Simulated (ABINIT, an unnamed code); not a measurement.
# Aluminum (Fm-3m): electron-phonon coupling, part 6 of 6

How strong is the electron-phonon coupling in Aluminum (Fm-3m)?

ABINIT 10.8.3; DFT PBE, scalar-relativistic, plane waves, PseudoDojo norm-conserving pseudopotentials.

So far, electron-phonon coupling constant: step 10 (coupling on the Fermi surface) 0.441; step 11 (integration Gaussian, broadening 0.005 Ha) 0.578; step 12 (integration Gaussian, broadening 0.01 Ha) 0.454. Also logarithmic mean frequency weighted by the coupling (K): step 10 318; step 11 321; step 12 319.

## (14) Cross-check with the unnamed code

A second program on the same cell, potentials, cutoff and meshes tests the implementation of the phonon response, not its convergence. Its couplings are summed in its own way.

This step: DFT PBE, scalar-relativistic, plane waves, PseudoDojo norm-conserving pseudopotentials (unnamed code).

input.yaml reads:

```yaml
crystal:
  lattice:
    - [0.0, 2.0193645865, 2.0193645865]
    - [2.0193645865, 0.0, 2.0193645865]
    - [2.0193645865, 2.0193645865, 0.0]
  atoms:
    - { symbol: Al, position: [0.0, 0.0, 0.0] }
kpoints:
  mp_grid: { grid: [12, 12, 12] }
hamiltonian:
  xc: pbe
  pseudopotentials: { kind: nc, accuracy: standard }
scf:
  occupations: { method: gaussian, width: 0.27211 }
output:
  eigenvalues: true
basis:
  ecutwfc: 435.382
phonons:
  method: dfpt
  qmesh: [4, 4, 4]
  temperatures: { t_max: 1000, t_step: 50 }
  qpath:
    path:
      - [[0.0, 0.0, 0.0], [0.5, 0.0, 0.5], [0.625, 0.25, 0.625]]
      - [[0.375, 0.375, 0.75], [0.0, 0.0, 0.0], [0.5, 0.5, 0.5], [0.5, 0.25, 0.75], [0.5, 0.0, 0.5]]
    npoints: 10
  electrical_resistivity: { temperatures: [77, 300], mesh: [24, 24, 24] }
```

The run is started by

```
dft run input.yaml --threads 2 --pin off --max-ram 4096MiB --backend cpu --events-out ev --progress --plain --runs-dir out
```

Numbers of over 12 decimals in the logs are rounded to 6 here.

Log:

```text
Warning: basis.ecutwfc = 435.382 eV is below the records' recommended 544.227725 eV, and the density's cutoff is lower with it unless basis.ecutrho_ratio is high enough to keep the records' density cutoff: compare with a run at a higher cutoff
Engine: dft, x86_64-unknown-linux-gnu
Pseudopotentials: kind: nc
Pseudopotential: Al, nc, valence charge 3, recommended cutoff 544.227725 eV (normal), Al.nc.paw (PseudoDojo's, or run here from an input of PseudoDojo's; its table is named by hamiltonian.pseudopotentials.accuracy)
Functional definition: PBE
  parameter kappa = 0.804
  parameter beta = 0.066725
  exchange = pbe_x(kappa = kappa, mu = beta*pi^2/3)
  correlation = pbe_c(beta = beta)
Crystal: 1 atoms, lattice volume = 16.469 Å³
Basis set: ecut = 435.382 eV, 331 PW (Γ), exchange–correlation on 40×40×40 points (8 copies of the dense FFT grid, shifted against one another)
Bands: 6, of which v1, the nominal top of the filled ones, is band 2 counted from 1 (1 counted from 0)
Symmetry: 48 space group operations
k-points: 72 of 1728
Non-local potential: Al, projectors of the file, l = 0: 2, l = 1: 2, l = 2: 2
Initial density: superposition of atomic densities (chi_scale 0.1, normalization cell)
Initial wavefunctions: pseudopotential atomic-orbital guess
Functional: x = pbe(κ = 0.804, μ = 0.219515), c = pbe(β = 0.066725)
SCF iter   1: F=—  HF=-63.097807 eV  |F-HF|=—  |Δ(HF+E_count)|=         —  Δρ=2.19e-2  dr2=7.84e-2  ethr=3.10e-3  ⟨swp⟩=4.6  Hψ=3575  notcnv=0
preconditioner: auto → none  [metal: Δε(μ)=0.171 eV  Ē_g=13.274 eV  σ=0.272 eV  W_gap=0.33  n_scr=0 (ndim 8)  ℏωp=15.8 eV  f_vac=0.000  D(μ)=0.40/eV (n_scr^D=0)]
SCF iter   2: F=—  HF=-63.081458 eV  |F-HF|=—  |Δ(HF+E_count)|=   1.63e-2  Δρ=1.05e-2  dr2=1.77e-2  ethr=2.61e-3  ⟨swp⟩=1.0  Hψ=1008  notcnv=0
SCF iter   3: F=—  HF=-63.076658 eV  |F-HF|=—  |Δ(HF+E_count)|=   4.80e-3  Δρ=1.93e-4  dr2=6.33e-6  ethr=5.89e-4  ⟨swp⟩=1.0  Hψ=403  notcnv=0
SCF iter   4: F=—  HF=-63.076672 eV  |F-HF|=—  |Δ(HF+E_count)|=   1.39e-5  Δρ=1.95e-5  dr2=1.69e-8  ethr=2.11e-7  ⟨swp⟩=2.2  Hψ=533  notcnv=0
SCF iter   5: F=—  HF=-63.076673 eV  |F-HF|=—  |Δ(HF+E_count)|=   6.47e-7  Δρ=3.19e-6  dr2=6.80e-10  ethr=5.64e-10  ⟨swp⟩=2.1  Hψ=513  notcnv=0
SCF iter   6: F=-63.076673 eV  HF=-63.076673 eV  |F-HF|=1.24e-12  |Δ(HF+E_count)|=  8.15e-10  Δρ=1.54e-7  dr2=3.60e-12  ethr=1.00e-12  ⟨swp⟩=5.9  Hψ=1954  notcnv=0
SCF 1 converged in 6 iterations: F = -63.076673 eV  dr2 = 3.60e-12
NSCF: frozen V_eff on 72 k-points
NSCF: frozen V_eff on 163 k-points
DFPT response loops at q = (0, 0, 0) (fractional): preconditioner auto → Kerker (q_TF=auto, 2.054 Å⁻¹) (partly filled bands, converged f_vac=0.000); β = 1.00, the filter's whole step (`scf.mixing.beta` (0.50) is not read by the response loops under this deck's `scf.mixing.preconditioner`; to damp them name `kerker` or `kerker_dos`, under which they read `scf.mixing.beta`, and type it under 1.00, their step now; both keys bind the ground state too); Broyden in place of MSR1
NSCF: frozen V_eff on 1872 k-points
DFPT response loops at q = (0, 0, 0.25) (fractional): mixed as the last ones told, above
NSCF: frozen V_eff on 952 k-points
DFPT response loops at q = (0, 0, -0.5) (fractional): mixed as the last ones told, above
NSCF: frozen V_eff on 1020 k-points
DFPT response loops at q = (0, 0.25, 0.25) (fractional): mixed as the last ones told, above
NSCF: frozen V_eff on 3456 k-points
DFPT response loops at q = (0, 0.25, -0.5) (fractional): mixed as the last ones told, above
NSCF: frozen V_eff on 1872 k-points
DFPT response loops at q = (0, 0.25, -0.25) (fractional): mixed as the last ones told, above
NSCF: frozen V_eff on 560 k-points
DFPT response loops at q = (0, -0.5, -0.5) (fractional): mixed as the last ones told, above
NSCF: frozen V_eff on 1020 k-points
DFPT response loops at q = (0.25, -0.5, -0.25) (fractional): mixed as the last ones told, above
SCF iter   1: F=—  HF=-63.097807 eV  |F-HF|=—  |Δ(HF+E_count)|=         —  Δρ=2.19e-2  dr2=7.84e-2  ethr=3.10e-3  ⟨swp⟩=4.6  Hψ=3575  notcnv=0
SCF iter   2: F=—  HF=-63.081458 eV  |F-HF|=—  |Δ(HF+E_count)|=   1.63e-2  Δρ=1.05e-2  dr2=1.77e-2  ethr=2.61e-3  ⟨swp⟩=1.0  Hψ=1008  notcnv=0
SCF iter   3: F=—  HF=-63.076658 eV  |F-HF|=—  |Δ(HF+E_count)|=   4.80e-3  Δρ=1.93e-4  dr2=6.33e-6  ethr=5.89e-4  ⟨swp⟩=1.0  Hψ=403  notcnv=0
SCF iter   4: F=—  HF=-63.076672 eV  |F-HF|=—  |Δ(HF+E_count)|=   1.39e-5  Δρ=1.95e-5  dr2=1.69e-8  ethr=2.11e-7  ⟨swp⟩=2.2  Hψ=533  notcnv=0
SCF iter   5: F=—  HF=-63.076673 eV  |F-HF|=—  |Δ(HF+E_count)|=   6.47e-7  Δρ=3.19e-6  dr2=6.80e-10  ethr=5.64e-10  ⟨swp⟩=2.1  Hψ=513  notcnv=0
SCF iter   6: F=-63.076673 eV  HF=-63.076673 eV  |F-HF|=1.24e-12  |Δ(HF+E_count)|=  8.15e-10  Δρ=1.54e-7  dr2=3.60e-12  ethr=1.00e-12  ⟨swp⟩=1.9  Hψ=1126  notcnv=0
SCF 2 converged in 6 iterations: F = -63.076673 eV  dr2 = 3.60e-12
NSCF: frozen V_eff on 72 k-points
NSCF: frozen V_eff on 145 k-points
[...]
SCF converged after 6 iterations
Free energy (F): -63.076673 eV
Harris-Foulkes:  -63.076673 eV  (|F-HF|=1.24e-12)
Internal energy: -63.062233 eV  (E = F + TS)
E sigma→0 (E₀):  -63.069453 eV
Entropy (-TS):   -0.014440 eV (-14.440 meV/atom)
Fermi energy:    7.854431 eV
--- Per-component energies (eV) ---
  E_band       = 10.553472
  E_kinetic    = 23.261214
  E_local      = 6.374262  (includes V_loc(G=0)·N_el)
  E_nonlocal   = 10.252975
  E_hartree    = 0.100694
  E_xc         = -29.490678
  E_vxc        = -29.536367  (∫ρ·V_xc dr)
  E_ewald      = -73.560701
  E_smearing   = -0.014440  (= −TS)
  E_closure    = -0.000000  (closes the sum)
  Σ components = -63.076673   (vs F -63.076673, Δ=0.00e0)
--- Band table (eV; the first three rows and the last of 72) ---
  k-point 0: bands = ["-3.2019", "20.5812", "20.5812", "20.5812", "22.1017", "22.1017"]
  k-point 1: bands = ["-3.0130", "17.9711", "20.0199", "20.0199", "22.7519", "22.9516"]
  k-point 2: bands = ["-2.4477", "14.6067", "19.3207", "19.3207", "22.5613", "24.0140"]
  k-point 71: bands = ["7.1017", "7.1017", "8.1174", "9.0714", "23.7939", "23.7939"]
--- Phonons (Γ-DFPT): 1 representative perturbation + reference (Σ response iterations 4) ---
  ASR residual: 1.059e-4 → 0.000e0 eV/Å²; symmetrization residual: 2.711e-20 eV/Å²
  ASR residual per site (eV/Å²): 1.06e-4
  Γ frequencies (cm⁻¹): 0.00 0.00 0.00
--- Phonons (arbitrary-q DFPT): 8 irreducible q on the 4×4×4 mesh ---
  q = [0.0000, 0.0000, 0.0000] (star 1, of the zone-centre solve; hermiticity 1.05e-27, symmetrization 7.68e-16): 0.00 0.00 0.00
  q = [0.0000, 0.0000, 0.2500] (star 8, 1 solved perturbation on 936 of 1728 k-point pairs; hermiticity 1.11e-11, symmetrization 5.56e-12, the responses' own estimated error 8.9e-8 eV/Å²): 111.05 111.05 227.07
  q = [0.0000, 0.0000, -0.5000] (star 4, 1 solved perturbation on 476 of 1728 k-point pairs; hermiticity 2.17e-11, symmetrization 1.08e-11, the responses' own estimated error 1.5e-7 eV/Å²): 140.13 140.13 312.30
  q = [0.0000, 0.2500, 0.2500] (star 6, 2 solved perturbations in 804 linear systems a pass and spin channel, the states on 510 of 1728 k-point pairs; hermiticity 1.91e-13, symmetrization 1.34e-13, the responses' own estimated error 9.6e-8 eV/Å²): 137.67 137.67 224.87
  q = [0.0000, 0.2500, -0.5000] (star 24, 2 solved perturbations in 2664 linear systems a pass and spin channel, the states on 1728 of 1728 k-point pairs; hermiticity 1.34e-10, symmetrization 5.43e-11, the responses' own estimated error 1.6e-7 eV/Å²): 172.77 222.27 295.29
  q = [0.0000, 0.2500, -0.2500] (star 12, 2 solved perturbations in 1446 linear systems a pass and spin channel, the states on 936 of 1728 k-point pairs; hermiticity 1.04e-12, symmetrization 7.81e-13, the responses' own estimated error 1.1e-7 eV/Å²): 154.42 209.07 277.74
  q = [0.0000, -0.5000, -0.5000] (star 3, 2 solved perturbations in 443 linear systems a pass and spin channel, the states on 280 of 1728 k-point pairs; hermiticity 1.82e-11, symmetrization 1.50e-11, the responses' own estimated error 1.2e-7 eV/Å²): 196.09 196.09 331.59
  q = [0.2500, -0.5000, -0.2500] (star 6, 2 solved perturbations in 772 linear systems a pass and spin channel, the states on 510 of 1728 k-point pairs; hermiticity 1.29e-11, symmetrization 6.46e-12, the responses' own estimated error 1.2e-7 eV/Å²): 215.44 268.34 268.34
  sum rule: each row above includes the acoustic sum rule's correction from the zone centre's row sums; it moved no ω² by more than (1.03 cm⁻¹)²
  mesh force constants: q→R imaginary residual 0.00e0; ASR residual 1.059e-4 → 0.000e0 eV/Å²; symmetrization residual 5.329e-15 eV/Å²
  interpolated dispersion: 62 rows × 3 modes
  density of states and harmonic sums: on the 28×28×28 q-mesh, interpolated from the force constants of a 4×4×4 supercell (no non-analytic term)
  largest difference from the sums on the solved wave vectors: F 9.74e-3 eV, S 1.38e-5 and C_V 4.03e-6 eV/K
  zero-point energy: 0.038826 eV/cell   skipped modes (ω ≤ 0): 3   left out of the sums: 4.56e-5 of the cell's modes: C_V's classical limit lies that fraction below 3 k_B per atom; for a crystal, a wire or a layer, F and S can be off by more, and a phonons.interpolated_qmesh denser along its periods is the remedy for the sampling
--- Electrical resistivity: potentials and phonons of a 4×4×4 supercell ---
  scattering by harmonic phonons alone, with no dipole-dipole term; scattering by other electrons, impurities, surfaces and spin disorder is left out, and so is spin–orbit coupling
  the resistivity is that of a variational response, whose dependence on the energy is improved iteratively
  at the Fermi level of each mesh (of a tensor a third of its trace):
           mesh   spin    states/(eV spin)  plasma energy (eV)         λ      λ_tr    ħω_log (meV)
       24×24×24                     0.2021             12.5431    0.4341    0.3548          24.548
       12×12×12                     0.1834             12.2577    0.3906    0.3146          25.176
          6×6×6                     0.1808             10.4234    0.3758    0.3201          26.188
  resistivity on the deck's mesh, µΩ·cm:
     T (K)       trace/3  mesh converged            xx            yy            zz    lowest order   relaxation time
     77.00     2.1048e-1              no     2.1048e-1     2.1048e-1     2.1048e-1       2.6817e-1         2.1739e-1
    300.00      2.4674e0              no      2.4674e0      2.4674e0      2.4674e0        2.5071e0          2.9492e0
  mean free path at 77 K (of a tensor a third of its trace): 304 nm by what each carries, 238 by the Fermi surface alone
  Hall coefficient in a weak field at 77 K (a third of the trace): -2.851e-11 m³/C (as a tensor it moves by 3.0 % between the two finest meshes); by each state's relaxation time: -3.449e-11 m³/C; by a constant relaxation time: -1.814e-11 m³/C
  mean free path at 300 K (of a tensor a third of its trace): 21.4 nm by what each carries, 20.3 by the Fermi surface alone
  Hall coefficient in a weak field at 300 K (a third of the trace): -3.117e-11 m³/C (as a tensor it moves by 1.8 % between the two finest meshes); by each state's relaxation time: -3.723e-11 m³/C; by a constant relaxation time: -1.763e-11 m³/C
  the resistivity times a path that all electrons share, by the Fermi surface of the deck's mesh alone (a third of the trace): 5.002e-16 Ω·m²
  not converged in the mesh (λ; λ_tr; the resistivity at 77 K by 8.88 %; the resistivity at 300 K by 7.33 %): between neighbouring meshes, the two finest first, λ moves by 10.01 % and 3.80 %, λ_tr by 11.34 % and 1.75 % and the resistivity by up to 8.88 % and 38.56 %; an estimate, no bound, puts it up to 2.1e-7 % above the Boltzmann equation's exact value after up to 4 iterations (at most 30 are made, fewer where the estimate is under 1.0e-6 % of each spin channel's own resistivity)
  vibrations of 64 cells: unjudged by the run; compare a larger repeat
  the changes of the potential over all sites missed a rigid shift's by 0.00 % (the site terms' by 0.00 %)
  at the force constants' own smearing the fine mesh and the k-points of their solves give squared frequencies that differ by 7.3 % of the larger at the most, at (0, -0.5, -0.5)
```

The job ended after 59 s (2 threads of Intel Xeon 6975P-C (Granite Rapids), shared host; peak memory 1.9 GiB; 1.9 min of CPU time).

This step gave:

```yaml
sum_rule_residual_before_enforcement: 1.06e-4 eV/Å²
mean_frequency: 208.8 cm⁻¹
debye_temperature_second_moment: 405 K
logarithmic_mean_frequency: 198.3 cm⁻¹
electron_phonon_coupling_constant: 0.4341
logarithmic_mean_frequency_weighted_by_the_coupling: 284.9 K
zero_point_energy_per_atom: 38.83 meV
heat_capacity_at_300_k: 22.82 J/(mol atoms K)
vibrational_entropy_at_300_k: 27.29 J/(mol atoms K)
```

Table of alpha^2 F by phonon energy; read off at these points:

phonon energy (meV), alpha^2 F and a bar:
```
        1      0.000 
        2      0.000 
        3      0.002 
        4      0.003 
        5      0.005 
        6      0.008 
        7      0.011 
        8      0.014 #
        9      0.017 #
       10      0.021 #
       11      0.025 #
       12      0.029 #
       13      0.034 #
       14      0.039 ##
       15      0.046 ##
       16      0.055 ##
       17      0.074 ###
       18      0.124 #####
       19      0.139 ######
       20      0.154 #######
       21      0.170 #######
       22      0.183 ########
       23      0.201 #########
       24      0.244 ##########
       25      0.188 ########
       26      0.172 #######
       27      0.164 #######
       28      0.182 ########
       29      0.200 #########
       30      0.217 #########
       31      0.230 ##########
       32      0.235 ##########
       33      0.173 #######
       34      0.260 ###########
       35      0.512 ######################
       36      0.702 ##############################
       37      0.459 ####################
       38      0.283 ############
       39      0.154 #######
```

## (15) The two compared: ABINIT PseudoDojo and the unnamed code, PseudoDojo

Numbers from this step:

```yaml
root_mean_square_difference: 0 cm⁻¹
largest_difference: 0 cm⁻¹
root_mean_square_difference_on_the_path: 0 cm⁻¹
largest_difference_on_the_path: 0 cm⁻¹
```

The two runs side by side. Further quantities:

| quantity | ABINIT PseudoDojo | unnamed code, PseudoDojo |
| --- | --- | --- |
| λ | 0.4406 | 0.434 |
| ω_log (K) | 318.2 | 284.9 |

The interpolated bands of the two lie on top of each other.

At the solved wavevectors the largest difference (acoustic modes at Γ apart) is 0.003 % of the highest mode.

## (16) Results

| Quantity | Value |
| --- | --- |
| space group after relaxation | Fm-3m |
| volume per atom | 16.5 Å³ |
| q mesh | 4×4×4 |
| lowest mode on the q mesh (acoustic ones at the zone centre apart) | 111.0 cm⁻¹ |
| zero-point energy per atom | 38.8 meV |
| heat capacity at 300 K | 22.8 J/(mol atoms K) |
| vibrational entropy at 300 K | 27.3 J/(mol atoms K) |
| electron-phonon coupling constant | 0.441 |
| logarithmic mean frequency weighted by the coupling | 318.2 K |
| density of states at the Fermi level | 0.383 states/eV/cell |
| imaginary modes on the q mesh | none |
| largest difference from the unnamed code, PseudoDojo | 0 cm⁻¹ |

These meshes don't fix the electron-phonon coupling of Aluminum (Fm-3m): λ on the q mesh runs from 0.44 to 0.58 with the way of summing. Aluminum (Fm-3m) is dynamically stable on the 4×4×4 mesh; its spectrum reaches 332 cm⁻¹. λ is 0.44 by tetrahedra on the dense mesh and 0.43 by the unnamed code's sums without a broadening; neither is converged in the meshes. ABINIT PseudoDojo and the unnamed code, PseudoDojo agree to 0.01 cm⁻¹ (0.003 % of the highest mode compared) on all solved modes but the acoustic ones at Γ. These are harmonic frequencies at zero temperature: anharmonic shifts and linewidths and thermal expansion are left out. In a metal the frequencies hang on the k mesh and the smearing, most of all near Kohn anomalies. The unnamed code warns that the cutoff lies 20 % under the one recommended for these files; agreement at one cutoff is not convergence.

[Host names and launcher messages were left out of these logs when they were recorded.]

[Logs are printed without paths, hosts, clocks, repeated set-up lines and the standing remarks that a program may print on its own settings, such as how far it seeks lower states.]

[Hosts, paths, dates, database ids (printed as entryN), source tags and the programs' standing remarks are cut or masked in the printed files.]
